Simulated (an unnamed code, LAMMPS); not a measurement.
## Molecular dynamics of glassy 68SiO2-14MgO-11ZnO-7BaO (mol %) (75 atoms)

Wanted: a short trajectory of glassy 68SiO2-14MgO-11ZnO-7BaO (mol %) (75 atoms) with its pair distributions.

Method: Kohn-Sham DFT, PBE, PAW (set soft_2), plane waves, in the unnamed code.

## Step 1: Starting point

The cell holds 75 atoms: 19 Si, 4 Mg, 3 Zn, 2 Ba and 47 O. Cell: a = 10.485 Å, b = 10.485 Å, c = 10.485 Å, α = 90.0°, β = 90.0°, γ = 90.0°. 75 atoms (19 Si, 4 Mg, 3 Zn, 2 Ba, 47 O) placed at random at 2.67 g/cm³, melted at 4000 K for 10 ps at fixed volume with the Morse and Coulomb pair potential with partial charges (Pedone, Malavasi, Menziani, Cormack and Segre, J. Phys. Chem. B 110, 11780 (2006)). Quenched from 4000 K to 300 K at 25 K/ps and fixed volume, held 5 ps, then minimised at fixed cell.

What the set-up can't give: The quench rate of 25 K/ps is many orders above laboratory rates, so the cell is likely richer in defects and strain than a real sample. The starting topology of bonds comes from the classical model, and needn't be the one that DFT or experiment would give. Only the Γ point is sampled, in a cell whose shortest periodic width is 10 Å. No spin–orbit coupling is included, so levels derived from the heavy atoms are approximate.

## Step 2: The classical run that made the cell

A classical potential makes the cell.

This step: classical MD, Morse and Coulomb pair potential with partial charges (Pedone, Malavasi, Menziani, Cormack and Segre, J. Phys. Chem. B 110, 11780 (2006)) (LAMMPS 22 Jul 2025 - Update 4).

in.lmp reads:

```
# melt-quench of Si19Mg4Zn3Ba2O47
units metal
atom_style charge
boundary p p p
region box block 0 10.4854 0 10.4854 0 10.4854
create_box 5 box
mass 1 28.0850   # Si
mass 2 24.3050   # Mg
mass 3 65.3800   # Zn
mass 4 137.3270   # Ba
mass 5 15.9990   # O
create_atoms 1 random 19 432044 NULL overlap 1.5 maxtry 2000
create_atoms 2 random 4 432051 NULL overlap 1.5 maxtry 2000
create_atoms 3 random 3 432058 NULL overlap 1.5 maxtry 2000
create_atoms 4 random 2 432065 NULL overlap 1.5 maxtry 2000
create_atoms 5 random 47 432072 NULL overlap 1.5 maxtry 2000
pair_style hybrid/overlay pedone 5.5 coul/long 8.0
pair_coeff * * coul/long
pair_coeff 1 5 pedone 0.340554 2.006700 2.100000 1   # Si-O
pair_coeff 2 5 pedone 0.038908 2.281000 2.586153 5   # Mg-O
pair_coeff 3 5 pedone 0.001221 3.150679 2.851850 1   # Zn-O
pair_coeff 4 5 pedone 0.065011 1.547596 3.393410 5   # Ba-O
pair_coeff 5 5 pedone 0.042395 1.379316 3.618701 22   # O-O
set type 1 charge 2.4
set type 2 charge 1.2
set type 3 charge 1.2
set type 4 charge 1.2
set type 5 charge -1.2
kspace_style pppm 1.0e-4
neigh_modify delay 0 every 1 check yes
thermo_style custom step time temp pe press density
thermo_modify norm yes
timestep 0.002
thermo 100
# [... 18 lines left out ...]
thermo 1250
fix md all nvt temp 300 300 0.2
run 2500 post no
unfix md
thermo 100
min_style cg
minimize 0 1e-3 2000 20000
write_dump all custom glass.dump id type xs ys zs modify sort id
```

Launch:

```bash
> lmp -in in.lmp -log none -nocite
```

Numbers of over 12 decimals in the logs are rounded to 6 here.

The log of the run:

```text
LAMMPS (22 Jul 2025 - Update 4)
Created orthogonal box = (0 0 0) to (10.4854 10.4854 10.4854)
Created 19 atoms
Created 4 atoms
Created 3 atoms
Created 2 atoms
Created 47 atoms
PPPM initialization ...
  G vector (1/distance) = 0.38596375
  grid = 12 12 12
  estimated relative force accuracy = 4.6753645e-05
   Step          Time           Temp          PotEng         Press         Density
         0   0              0             -1.4487768      539170.61      2.6699668
       100   0.2            0             -15.16847      -16210.556      2.6699668
       106   0.212          0             -15.183352     -15774.848      2.6699668
[... 38 lines left out ...]
     81250   162.5          275.82411     -15.300178     -27188.677      2.6699668
     82500   165            290.3402      -15.301949     -31048.46       2.6699668
   Step          Time           Temp          PotEng         Press         Density
     82500   165            290.3402      -15.301949     -31048.46       2.6699668
     82525   165.05         290.3402      -15.337457     -27441.117      2.6699668
Minimization stats:
  Stopping criterion = linesearch alpha is zero
  Energy initial, next-to-last, final =
      -15.301948527406  -15.3374568690595  -15.3374568690595
  Force two-norm initial, final = 10.137549 0.45852779
  Iterations, force evaluations = 25 81
```

## Step 3: Dynamics at 400 K

Without a thermostat the total energy must stay constant, which tests forces and time step. The time step is 1.0 fs.

input.yaml reads:

```yaml
crystal:
  lattice:
    - [10.4854, 0.0, 0.0]
    - [0.0, 10.4854, 0.0]
    - [0.0, 0.0, 10.4854]
  atoms:
    - { symbol: Si, position: [0.49476, 0.66454, 0.59633] }
    - { symbol: Si, position: [0.52565, 0.21813, 0.51059] }
    - { symbol: Si, position: [0.33695, 0.2968, 0.28502] }
    - { symbol: Si, position: [0.6569, 0.90951, 0.16941] }
    - { symbol: Si, position: [0.20643, 0.99989, 0.54] }
    - { symbol: Si, position: [0.53406, 0.95694, 0.68672] }
    - { symbol: Si, position: [0.06003, 0.918, 0.88349] }
    - { symbol: Si, position: [0.07418, 0.90719, 0.16695] }
    - { symbol: Si, position: [0.29759, 0.07778, 0.80623] }
    - { symbol: Si, position: [0.4728, 0.57162, 0.88812] }
    - { symbol: Si, position: [0.1925, 0.64556, 0.87322] }
    - { symbol: Si, position: [0.06589, 0.15669, 0.34129] }
    - { symbol: Si, position: [0.86221, 0.30134, 0.84873] }
    - { symbol: Si, position: [0.31014, 0.59343, 0.36355] }
    - { symbol: Si, position: [0.97518, 0.5139, 0.03428] }
    - { symbol: Si, position: [0.42154, 0.28634, 0.98561] }
    - { symbol: Si, position: [0.01451, 0.63524, 0.3051] }
    - { symbol: Si, position: [0.69749, 0.1921, 0.05846] }
    - { symbol: Si, position: [0.71563, 0.6592, 0.05491] }
    - { symbol: Mg, position: [0.78252, 0.32612, 0.33412] }
    - { symbol: Mg, position: [0.36687, 0.89414, 0.27961] }
    - { symbol: Mg, position: [0.78422, 0.95627, 0.90495] }
    - { symbol: Mg, position: [0.71854, 0.67896, 0.37488] }
    - { symbol: Zn, position: [0.6454, 0.41933, 0.62538] }
    - { symbol: Zn, position: [0.36743, 0.77423, 0.08807] }
    - { symbol: Zn, position: [0.17271, 0.68807, 0.57655] }
    - { symbol: Ba, position: [0.84669, 0.07072, 0.59031] }
    - { symbol: Ba, position: [0.19156, 0.34655, 0.64879] }
    - { symbol: O, position: [0.41716, 0.98379, 0.78713] }
    - { symbol: O, position: [0.74895, 0.37451, 0.77583] }
    - { symbol: O, position: [0.19566, 0.59109, 0.73287] }
    - { symbol: O, position: [0.15282, 0.61496, 0.38859] }
    - { symbol: O, position: [0.36634, 0.29094, 0.1332] }
    - { symbol: O, position: [0.94146, 0.93829, 0.7993] }
    - { symbol: O, position: [0.02929, 0.77741, 0.24096] }
    - { symbol: O, position: [0.13061, 0.78184, 0.8736] }
    - { symbol: O, position: [0.7002, 0.8696, 0.30629] }
    - { symbol: O, position: [0.55781, 0.21995, 0.99867] }
    - { symbol: O, position: [0.66839, 0.2746, 0.48422] }
    - { symbol: O, position: [0.69688, 0.05003, 0.12067] }
    - { symbol: O, position: [0.50873, 0.81737, 0.61956] }
    - { symbol: O, position: [0.22458, 0.88805, 0.14179] }
    - { symbol: O, position: [0.72894, 0.29445, 0.15997] }
    - { symbol: O, position: [0.68687, 0.61912, 0.19542] }
    - { symbol: O, position: [0.17388, 0.01952, 0.86833] }
    - { symbol: O, position: [0.48484, 0.59938, 0.73797] }
    - { symbol: O, position: [0.59551, 0.62102, 0.96285] }
    - { symbol: O, position: [0.47049, 0.32115, 0.60784] }
    - { symbol: O, position: [0.79524, 0.18407, 0.93498] }
    - { symbol: O, position: [0.53872, 0.07776, 0.58162] }
    - { symbol: O, position: [0.05233, 0.03682, 0.24576] }
    - { symbol: O, position: [0.93291, 0.38698, 0.96122] }
    - { symbol: O, position: [0.66129, 0.95804, 0.76273] }
    - { symbol: O, position: [0.72142, 0.81784, 0.05446] }
    - { symbol: O, position: [0.33138, 0.44642, 0.33293] }
    - { symbol: O, position: [0.34191, 0.6575, 0.93318] }
    - { symbol: O, position: [0.25958, 0.09493, 0.6541] }
    - { symbol: O, position: [0.90033, 0.62508, 0.39596] }
    - { symbol: O, position: [0.94725, 0.24266, 0.3577] }
    - { symbol: O, position: [0.10666, 0.55995, 0.96507] }
    - { symbol: O, position: [0.36679, 0.63696, 0.50526] }
    - { symbol: O, position: [0.85365, 0.60873, 0.01154] }
    - { symbol: O, position: [0.30344, 0.972, 0.42975] }
    - { symbol: O, position: [0.16305, 0.86797, 0.59493] }
    - { symbol: O, position: [0.00566, 0.92088, 0.03122] }
    - { symbol: O, position: [0.5061, 0.88952, 0.15212] }
    - { symbol: O, position: [0.00765, 0.533, 0.1865] }
    - { symbol: O, position: [0.19757, 0.2358, 0.31407] }
    - { symbol: O, position: [0.0911, 0.08416, 0.4794] }
    - { symbol: O, position: [0.4416, 0.22772, 0.37845] }
    - { symbol: O, position: [0.61134, 0.59846, 0.5269] }
    - { symbol: O, position: [0.4356, 0.42983, 0.9292] }
    - { symbol: O, position: [0.355, 0.68798, 0.25928] }
    - { symbol: O, position: [0.33688, 0.20401, 0.88427] }
    - { symbol: O, position: [0.96292, 0.25589, 0.74866] }
kpoints:
  mp_grid: { grid: [1, 1, 1] }
hamiltonian:
  xc: pbe
scf:
  occupations: { method: fixed }
output:
  forces: true
  stress: true
md:
  timestep: 1.0
  n_steps: 200
  ensemble: nve
  temperature: 400
  initial_velocities: maxwell_boltzmann
  seed: 1541
```

Launch:

```bash
> dft run input.yaml --threads 4 --pin off --max-ram 8192MiB --backend cpu --events-out ev --progress --plain --runs-dir out
```

The log of the run:

```text
Warning: md: disabling space-group detection — thermal motion breaks the input geometry's symmetry, so no spatial operation reduces the k-mesh or symmetrises the density; time reversal is kept, so that k and −k are solved as one point where they differ and the mesh holds both, and exact exchange and, on two spinor components, a DFT+U term hold to it where the run has them: [...]
Warning: output.stress: scf.convergence.dr2_threshold = 7.5e-8 eV (the default of an md: trajectory) is looser than the 7.5e-9 eV advised for a printed stress (1e-10 eV for each atom of the cell: 75). What an SCF threshold leaves in a stress goes as its square root, and in the free energy as the threshold itself, and one threshold admits the most on a small cell: [...]
Engine: dft, aarch64-unknown-linux-gnu
Pseudopotentials: kind: paw
Pseudopotential: Si, paw, valence charge 4, recommended cutoff 420 eV (normal), Si.paw
Pseudopotential: Mg, paw, valence charge 10, recommended cutoff 420 eV (normal), Mg.paw
Pseudopotential: Zn, paw, valence charge 12, recommended cutoff 420 eV (normal), Zn.paw
Pseudopotential: Ba, paw, valence charge 10, recommended cutoff 420 eV (normal), Ba.paw
Pseudopotential: O, paw, valence charge 6, recommended cutoff 420 eV (normal), O.paw
[... 5 lines on functional and potentials left out ...]
Crystal: 75 atoms, lattice volume = 1152.803 Å³
Basis set: ecut = 420 eV, 22575 PW (Γ), exchange–correlation on 144×144×144 points (8 copies of the dense FFT grid, shifted against one another)
Bands: 302, of which v1, the nominal top of the filled ones, is band 227 counted from 1 (226 counted from 0)
Symmetry: 1 space group operations
k-points: 1
[... 11 lines on functional and potentials left out ...]
Initial density: superposition of atomic densities (neutral atoms: chi_scale 0, normalization atom), corrected by the library's trained network
Initial wavefunctions: pseudopotential atomic-orbital guess
Functional: x = pbe(κ = 0.804, μ = 0.219515), c = pbe(β = 0.066725)
SCF iter   1: F=—  HF=-68376.117716 eV  |F-HF|=—  |Δ(HF+E_count)|=         —  Δρ=2.26e-3  dr2=1.15e-1  ethr=1.77e-3  ⟨swp⟩=5.0  Hψ=1048  notcnv=0  defer=72
preconditioner: auto → Resta (q_TF=auto, 2.336 Å⁻¹)  ε∞=3.2  [insulator: Δε(μ)=2.876 eV  Ē_g=15.122 eV  n_scr=250 (ndim 8)  ℏωp=22.4 eV  f_vac=0.203  ε∞_Penn≈3.2]
SCF iter   2: F=—  HF=-68376.100956 eV  |F-HF|=—  |Δ(HF+E_count)|=   1.68e-2  Δρ=1.17e-3  dr2=2.92e-2  ethr=2.53e-5  ⟨swp⟩=3.0  Hψ=536  notcnv=0  defer=73
SCF iter   3: F=—  HF=-68376.098607 eV  |F-HF|=—  |Δ(HF+E_count)|=   2.35e-3  Δρ=6.21e-4  dr2=8.09e-3  ethr=6.43e-6  ⟨swp⟩=3.0  Hψ=404  notcnv=0  defer=66
automatic band count: iteration 3 solves 295 bands in place of 302: the levels show a gap, and the empty bands left out lie too high to hold charge; the band table lists the bands solved (type scf.n_extra_bands for more)
SCF iter   4: F=—  HF=-68376.097420 eV  |F-HF|=—  |Δ(HF+E_count)|=   1.19e-3  Δρ=2.20e-4  dr2=7.32e-4  ethr=1.78e-6  ⟨swp⟩=2.0  Hψ=409  notcnv=0  defer=66
SCF iter   5: F=—  HF=-68376.097474 eV  |F-HF|=—  |Δ(HF+E_count)|=   5.41e-5  Δρ=1.33e-4  dr2=1.87e-4  ethr=1.61e-7  ⟨swp⟩=2.0  Hψ=453  notcnv=0  defer=66
SCF iter   6: F=—  HF=-68376.097461 eV  |F-HF|=—  |Δ(HF+E_count)|=   1.30e-5  Δρ=4.20e-5  dr2=1.85e-5  ethr=4.13e-8  ⟨swp⟩=2.0  Hψ=408  notcnv=0  defer=65
SCF iter   7: F=—  HF=-68376.098637 eV  |F-HF|=—  |Δ(HF+E_count)|=   1.18e-3  Δρ=1.91e-5  dr2=4.30e-6  ethr=4.07e-9  ⟨swp⟩=2.0  Hψ=522  notcnv=0  defer=65
SCF iter   8: F=—  HF=-68376.098639 eV  |F-HF|=—  |Δ(HF+E_count)|=   2.05e-6  Δρ=9.36e-6  dr2=9.69e-7  ethr=9.48e-10  ⟨swp⟩=2.0  Hψ=451  notcnv=0  defer=65
SCF iter   9: F=—  HF=-68376.098639 eV  |F-HF|=—  |Δ(HF+E_count)|=   1.61e-7  Δρ=3.05e-6  dr2=1.18e-7  ethr=2.13e-10  ⟨swp⟩=2.0  Hψ=454  notcnv=0  defer=65
SCF iter  10: F=-68376.098639 eV  HF=-68376.098639 eV  |F-HF|=1.07e-8  |Δ(HF+E_count)|=   6.24e-8  Δρ=1.90e-6  dr2=3.92e-8  ethr=1.65e-11  ⟨swp⟩=4.0  Hψ=956  notcnv=0
SCF 1 converged in 10 iterations: F = -68376.098639 eV  dr2 = 3.92e-8
  greatest PAW one-centre occupation: 1.000 electrons in one spin orbital (limit 2), on the Mg atom at site 20 (counted from 0), in its partial waves of l = 0
md step     0: t =     0.00 fs  T =   400.0 K  F+E_penalty+E_count = -68376.09863908 eV  E_kin = 3.826096 eV  conserved = -68372.27254311 eV  P_inst = 1.4826 GPa  (10 SCF iters)
[... from here on, the SCF cycles and remarks between the steps are left out ...]
md step     1: t =     1.00 fs  T =   404.7 K  F+E_penalty+E_count = -68376.14450222 eV  E_kin = 3.871523 eV  conserved = -68372.27297944 eV  P_inst = 1.4576 GPa  (8 SCF iters)
md step     2: t =     2.00 fs  T =   409.6 K  F+E_penalty+E_count = -68376.19126510 eV  E_kin = 3.918044 eV  conserved = -68372.27322067 eV  P_inst = 1.3750 GPa  (8 SCF iters)
md step     3: t =     3.00 fs  T =   414.2 K  F+E_penalty+E_count = -68376.23492946 eV  E_kin = 3.961687 eV  conserved = -68372.27324237 eV  P_inst = 1.2375 GPa  (8 SCF iters)
md step     4: t =     4.00 fs  T =   418.4 K  F+E_penalty+E_count = -68376.27482994 eV  E_kin = 4.001743 eV  conserved = -68372.27308715 eV  P_inst = 1.0482 GPa  (8 SCF iters)
[...]
md step    10: t =    10.00 fs  T =   445.8 K  F+E_penalty+E_count = -68376.53812992 eV  E_kin = 4.264600 eV  conserved = -68372.27353030 eV  P_inst = -0.9150 GPa  (8 SCF iters)
md step    11: t =    11.00 fs  T =   449.3 K  F+E_penalty+E_count = -68376.57194883 eV  E_kin = 4.298002 eV  conserved = -68372.27394731 eV  P_inst = -1.3127 GPa  (4 SCF iters)
md step    12: t =    12.00 fs  T =   451.0 K  F+E_penalty+E_count = -68376.58772257 eV  E_kin = 4.313478 eV  conserved = -68372.27424452 eV  P_inst = -1.7060 GPa  (4 SCF iters)
md step    13: t =    13.00 fs  T =   450.2 K  F+E_penalty+E_count = -68376.58030685 eV  E_kin = 4.305955 eV  conserved = -68372.27435212 eV  P_inst = -2.0857 GPa  (4 SCF iters)
md step    14: t =    14.00 fs  T =   446.7 K  F+E_penalty+E_count = -68376.54741849 eV  E_kin = 4.273172 eV  conserved = -68372.27424647 eV  P_inst = -2.4437 GPa  (4 SCF iters)
md step    15: t =    15.00 fs  T =   440.8 K  F+E_penalty+E_count = -68376.49004606 eV  E_kin = 4.216094 eV  conserved = -68372.27395174 eV  P_inst = -2.7738 GPa  (4 SCF iters)
md step    16: t =    16.00 fs  T =   432.7 K  F+E_penalty+E_count = -68376.41210966 eV  E_kin = 4.138578 eV  conserved = -68372.27353122 eV  P_inst = -3.0711 GPa  (3 SCF iters)
md step    17: t =    17.00 fs  T =   423.0 K  F+E_penalty+E_count = -68376.31951460 eV  E_kin = 4.046442 eV  conserved = -68372.27307264 eV  P_inst = -3.3326 GPa  (3 SCF iters)
md step    18: t =    18.00 fs  T =   412.6 K  F+E_penalty+E_count = -68376.21885656 eV  E_kin = 3.946191 eV  conserved = -68372.27266539 eV  P_inst = -3.5569 GPa  (3 SCF iters)
md step    19: t =    19.00 fs  T =   401.8 K  F+E_penalty+E_count = -68376.11608533 eV  E_kin = 3.843708 eV  conserved = -68372.27237727 eV  P_inst = -3.7437 GPa  (4 SCF iters)
md step    20: t =    20.00 fs  T =   391.3 K  F+E_penalty+E_count = -68376.01542905 eV  E_kin = 3.743182 eV  conserved = -68372.27224683 eV  P_inst = -3.8938 GPa  (8 SCF iters)
md step    21: t =    21.00 fs  T =   381.2 K  F+E_penalty+E_count = -68375.91882629 eV  E_kin = 3.646558 eV  conserved = -68372.27226825 eV  P_inst = -4.0088 GPa  (4 SCF iters)
md step    22: t =    22.00 fs  T =   371.5 K  F+E_penalty+E_count = -68375.82601440 eV  E_kin = 3.553624 eV  conserved = -68372.27238995 eV  P_inst = -4.0909 GPa  (4 SCF iters)
md step    23: t =    23.00 fs  T =   362.0 K  F+E_penalty+E_count = -68375.73529421 eV  E_kin = 3.462764 eV  conserved = -68372.27253061 eV  P_inst = -4.1433 GPa  (4 SCF iters)
[...]
md step   193: t =   193.00 fs  T =   358.1 K  F+E_penalty+E_count = -68375.69728046 eV  E_kin = 3.425691 eV  conserved = -68372.27158947 eV  P_inst = -0.3399 GPa  (4 SCF iters)
md step   194: t =   194.00 fs  T =   365.7 K  F+E_penalty+E_count = -68375.77042620 eV  E_kin = 3.498222 eV  conserved = -68372.27220429 eV  P_inst = -0.2920 GPa  (4 SCF iters)
md step   195: t =   195.00 fs  T =   374.5 K  F+E_penalty+E_count = -68375.85535764 eV  E_kin = 3.582393 eV  conserved = -68372.27296483 eV  P_inst = -0.2591 GPa  (3 SCF iters)
md step   196: t =   196.00 fs  T =   383.3 K  F+E_penalty+E_count = -68375.94000558 eV  E_kin = 3.666276 eV  conserved = -68372.27372999 eV  P_inst = -0.2371 GPa  (4 SCF iters)
md step   197: t =   197.00 fs  T =   390.8 K  F+E_penalty+E_count = -68376.01227094 eV  E_kin = 3.737904 eV  conserved = -68372.27436670 eV  P_inst = -0.2217 GPa  (3 SCF iters)
md step   198: t =   198.00 fs  T =   396.0 K  F+E_penalty+E_count = -68376.06213501 eV  E_kin = 3.787368 eV  conserved = -68372.27476742 eV  P_inst = -0.2092 GPa  (4 SCF iters)
md step   199: t =   199.00 fs  T =   398.2 K  F+E_penalty+E_count = -68376.08335326 eV  E_kin = 3.808488 eV  conserved = -68372.27486520 eV  P_inst = -0.1967 GPa  (3 SCF iters)
md step   200: t =   200.00 fs  T =   397.3 K  F+E_penalty+E_count = -68376.07451603 eV  E_kin = 3.799877 eV  conserved = -68372.27463908 eV  P_inst = -0.1831 GPa  (8 SCF iters)
SCF converged after 8 iterations
Free energy (F): -68376.074516 eV
Harris-Foulkes:  -68376.074516 eV  (|F-HF|=1.57e-8)
Internal energy: -68376.074516 eV  (E = F + TS)
E sigma→0 (E₀):  -68376.074516 eV
Fermi energy:    2.812001 eV
--- Per-component energies (eV) ---
  E_band       = -3349.659877
  E_kinetic    = 10230.239139
  E_local      = -42073.984049  (includes V_loc(G=0)·N_el)
  E_nonlocal   = 5062.287139
  E_hartree    = 16259.208257
  E_xc         = -5404.539390
  E_vxc        = -5922.692952  (∫ρ·V_xc dr)
  E_paw        = -34326.787791  (= ΣΔE_a)
  E_vpaw       = -3164.044832  (= ΣTr[D̂ρ^β])
  E_aug_tail   = 0.118060  (compensation charges beyond the density's cutoff)
  E_ewald      = -18122.615883
  E_smearing   = -0.000000  (= −TS)
  E_closure    = -0.000000  (closes the sum)
  Σ components = -68376.074516   (vs F -68376.074516, Δ=0.00e0)
--- Forces (eV/Å), atoms counted from 1 ---
  atom   1  Si     0.08384586     0.21948106    -0.60332070
  atom   2  Si     0.39371750     1.13551242     3.44155238
  atom   3  Si    -1.69366089     0.47888474    -0.51112005
  atom   4  Si     0.30619606     0.43525954     0.40580038
  atom   5  Si     1.24374898    -0.65821383    -0.53201984
  atom   6  Si    -0.81764493    -0.84778780    -1.93977961
  atom   7  Si    -0.03834915     0.87130665     2.79606208
  atom   8  Si     1.33427527    -0.33173174    -1.60180271
  atom   9  Si    -0.33750622     2.24391958    -0.58634586
  atom  10  Si    -0.47454683     0.49283751    -0.78919754
  atom  11  Si     0.38467059    -2.45743386     0.33803348
  atom  12  Si    -2.04939772     1.14746251    -0.77045426
  atom  13  Si     0.38732584    -1.12529424    -1.25529678
  atom  14  Si     0.54590206     1.69395086    -0.91969188
[...]
atom  74  O     -0.64199080    -1.45194605    -0.82511798
  atom  75  O     -0.26676372     0.15733845     0.44629145
  max |Σ_I F_I| component: 1.53e-4 eV/Å
--- Stress (GPa, compression-positive) ---
        0.241484      -0.730541      -0.018127
       -0.730541      -0.412493      -0.029086
       -0.018124      -0.029087      -1.448636
  P = ⅓ Tr σ = -0.5399 GPa (-5.399 kbar)
--- MD trajectory: 200 steps, t = 0.0 → 200.0 fs ---
  final state: T = 397.3 K   F+E_penalty+E_count = -68376.07451603 eV   E_kin = 3.799877 eV
  conserved energy: peak-to-peak 4.021e-3 eV (5.361e-5 eV/atom) over 200.0 fs
```

The job ended after 14 min (4 threads of Arm Neoverse V2, shared host; peak memory 1.4 GiB; 55 min of CPU time).

In the SCF lines HF is the Harris–Foulkes energy and dr2 the Hartree energy of the density residual, in eV; the loop may stop once dr2 is under the threshold and the program's other checks hold. Hψ counts applications of the Hamiltonian.

The program notes that the SCF threshold is loose for the stress and it switched symmetry off.

[end of part 1 of 3]

[Logs are printed without paths, hosts, clocks, repeated set-up lines and the standing remarks that a program may print on its own settings, such as how far it seeks lower states.]

[Hosts, paths, dates, database ids (printed as entryN), source tags and the programs' standing remarks are cut or masked in the printed files.]
